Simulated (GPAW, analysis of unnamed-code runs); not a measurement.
# Migration in Be2C (Fm-3m): V_Be hop (3.1 Å), charge −2 (GPAW), part 3 of 3

Aim: the barrier of one jump in Be2C (Fm-3m) at charge −2: V_Be hop (3.1 Å). The model is a cell of 48 host atoms with 1 Be taken out; Be is the atom that moves.

GPAW 26.7.0; GPAW plane-wave PAW DFT, PBE; nudged elastic band between two relaxed defect structures at fixed charge in a uniform background.

So far: Set-up; Relaxation of the start point, charge −2; Relaxation of the end point, charge −2.

## Step 4: Nudged elastic band, charge −2

3 movable images are laid between the ends by interpolation. Each image feels the true force across the path and a spring force along it. The highest image is set to climb to the top of the path.

This step: GPAW plane-wave PAW DFT, PBE; nudged elastic band between two relaxed defect structures at fixed charge in a uniform background.

Input file run.py:

```python
import numpy as np
from ase.io import read, write
from ase.mep import NEB
from ase.optimize import BFGS
from ase.parallel import parprint
from gpaw import GPAW, PW

start, end = read('start.xyz'), read('end.xyz')
images = [start] + [start.copy() for i in range(3)] + [end]
for i, atoms in enumerate(images):
    atoms.calc = GPAW(mode=PW(520),
                      xc='PBE',
                      kpts={'size': (1, 1, 1), 'gamma': True},
                      charge=-2,
                      occupations={'name': 'fermi-dirac', 'width': 0.001},
                      nbands=72,
                      convergence={'density': 1e-05, 'forces': 0.001},
                      maxiter=150,
                      symmetry='off',
                      txt=f'image{i}.txt')
neb = NEB(images, k=0.1, climb=True, method='improvedtangent')
neb.interpolate(method='idpp', mic=True)
start.get_forces(); end.get_forces()
opt = BFGS(neb, trajectory='neb.traj', logfile='-')
done = opt.run(fmax=0.05, steps=45)
parprint('Converged:', done)
energies = np.array([a.get_potential_energy() for a in images])
parprint('Energies less the start (eV):', (energies - energies[0]).round(4))
parprint(f'Barrier: {energies.max() - energies[0]:.4f} eV forward, {energies.max() - energies[-1]:.4f} eV backward')
```

Input file start.xyz:

```xyz
47
Lattice="-4.347858724248592 4.347858724248589 4.347858724248576 4.347858724248585 -4.347858724248603 4.347858724248576 4.347858724248594 4.3478587242486135 -4.347858724248576" Properties=species:S:1:pos:R:3 pbc="T T T"
Be       1.09416535       1.12490752      -1.08038303
Be       1.09615082      -1.07498213       1.12056351
[... 4 atom lines left out ...]
Be       3.22427935      -1.07502864       3.24837787
[... 2 atom lines left out ...]
Be       1.09598686       1.05350769       3.24760458
[... 6 atom lines left out ...]
Be       3.25827860       1.08745068      -0.93346328
Be       3.26068953      -0.92946326       1.08383598
[... 2 atom lines left out ...]
Be       1.24173768       1.08905488       1.08357616
[... 5 atom lines left out ...]
Be       3.26058888       1.08891349       3.10403747
[... 4 atom lines left out ...]
C        0.01537880       0.00655096       0.00159789
[... 1 atom line left out ...]
C        4.40864840      -0.06107425      -0.06565052
[... 2 atom lines left out ...]
C        2.10990356       2.23814961      -0.06565882
C        2.11060562      -0.06043446       2.23356611
[... 6 atom lines left out ...]
C       -2.17043445       2.19204216       4.34963456
[... 1 atom line left out ...]
C        2.17756671       2.17103226       4.32861882
```

Input file end.xyz:

```xyz
47
Lattice="-4.347858724248592 4.347858724248589 4.347858724248576 4.347858724248585 -4.347858724248603 4.347858724248576 4.347858724248594 4.3478587242486135 -4.347858724248576" Properties=species:S:1:pos:R:3 pbc="T T T"
Be       1.03698330       1.06680646      -1.07818227
Be       3.23718189       1.06548100       1.12100983
[... 4 atom lines left out ...]
Be       3.23745625      -1.06159305       3.24992585
[... 2 atom lines left out ...]
Be       1.11001015       1.06577460       3.25000680
[... 6 atom lines left out ...]
Be       3.23216499       1.06064704      -1.07349060
Be       3.09203383      -1.09796841       1.08598508
[... 2 atom lines left out ...]
Be       1.07359327       0.92035649       1.08601389
[... 5 atom lines left out ...]
Be       3.26285893       1.09119010       3.27399620
[... 4 atom lines left out ...]
C       -0.07648323       0.05235788      -0.06430333
[... 1 atom line left out ...]
C        4.31776612      -0.01571842       0.00350871
[... 2 atom lines left out ...]
C        2.15594311       2.14622064       0.00339799
C        2.22360430       0.05182616       2.23509913
[... 6 atom lines left out ...]
C       -2.12387628       2.09979601       4.28352696
[... 1 atom line left out ...]
C        2.17807805       2.16765472       4.35129950
```

Launch:

```bash
> OMP_NUM_THREADS=1 mpirun -n 8 gpaw python run.py > stdout
```

The log of the run:

```text
[shortened: banners, details of potentials and solvers, and blank lines are left out]
Step          Energy          fmax
BFGS:    0     -245.096082        4.822870
BFGS:    1     -245.855636        3.515473
BFGS:    2     -246.638902        1.108838
BFGS:    3     -246.768511        0.871460
BFGS:    4     -246.978522        0.524939
BFGS:    5     -247.018339        0.619474
BFGS:    6     -247.083871        0.422777
BFGS:    7     -247.113568        0.254965
BFGS:    8     -247.130959        0.215592
BFGS:    9     -247.139730        0.200055
BFGS:   10     -247.148025        0.185992
BFGS:   11     -247.152947        0.159829
BFGS:   12     -247.156382        0.112113
BFGS:   13     -247.158952        0.099428
BFGS:   14     -247.160742        0.054059
BFGS:   15     -247.161590        0.047593
Converged: True
Energies less the start (eV): [ 0.      1.2786  2.9254  1.279  -0.    ]
Barrier: 2.9254 eV forward, 2.9254 eV backward
```

Images along the path:

| image | path (Å) | energy (eV) | Be2: x, y, z (Å) |
| --- | --- | --- | --- |
| 0 | 0.000 | 0.0000 | 1.096, -1.075, 1.121 |
| 1 | 0.888 | 1.2786 | 1.557, -0.614, 0.727 |
| 2 | 1.877 | 2.9254 | 2.167, -0.005, 0.405 |
| 3 | 2.866 | 1.2790 | 2.776, 0.605, 0.727 |
| 4 | 3.753 | 0.0000 | 3.237, 1.065, 1.121 |

Read from the output:

- barrier forward: 2.925 eV
- barrier backward: 2.925 eV
- end less start: -4.69e-5 eV
- hop length: 3.027 Å

The band met its tolerance of 0.05 eV/Å after 16 iterations, with image 2 on top (the start counts as 0). Be2, which moves farthest between the ends, has 4 C at 1.82 to 1.89 Å nearest at the start and 1 C at 1.81 Å and 2 Be at 1.85 Å at the top.

## Step 5: What came out

```json
{
 "barrier forward": "2.93 eV",
 "barrier backward": "2.93 eV",
 "end less start": "0.00 eV",
 "hop length": "3.03 Å",
 "band iterations, as the log counts them": "16"
}
```

The top of the band lies 2.93 eV above the start and 2.93 eV above the end, which are alike in energy and neighbours. With an assumed prefactor of 1e13 per second it gives one hop a second along this one path at about 1130 K; whether such hops link up through the crystal wasn't checked. The order of the top as a saddle was not checked for all atoms, so a bent path could be lower. No image-charge correction is applied; it largely cancels along a path if the charge stays localised alike. Limits: sampling at the zone centre alone can move energies of charged and open-shell states by tenths of an eV or more in cells of this size; periodic copies of the defect are only 7.5 Å apart.

[Logs are printed without paths, hosts, clocks, repeated set-up lines and the standing remarks that a program may print on its own settings, such as how far it seeks lower states.]

[Hosts, paths, dates, database ids (printed as entryN), source tags and the programs' standing remarks are cut or masked in the printed files.]
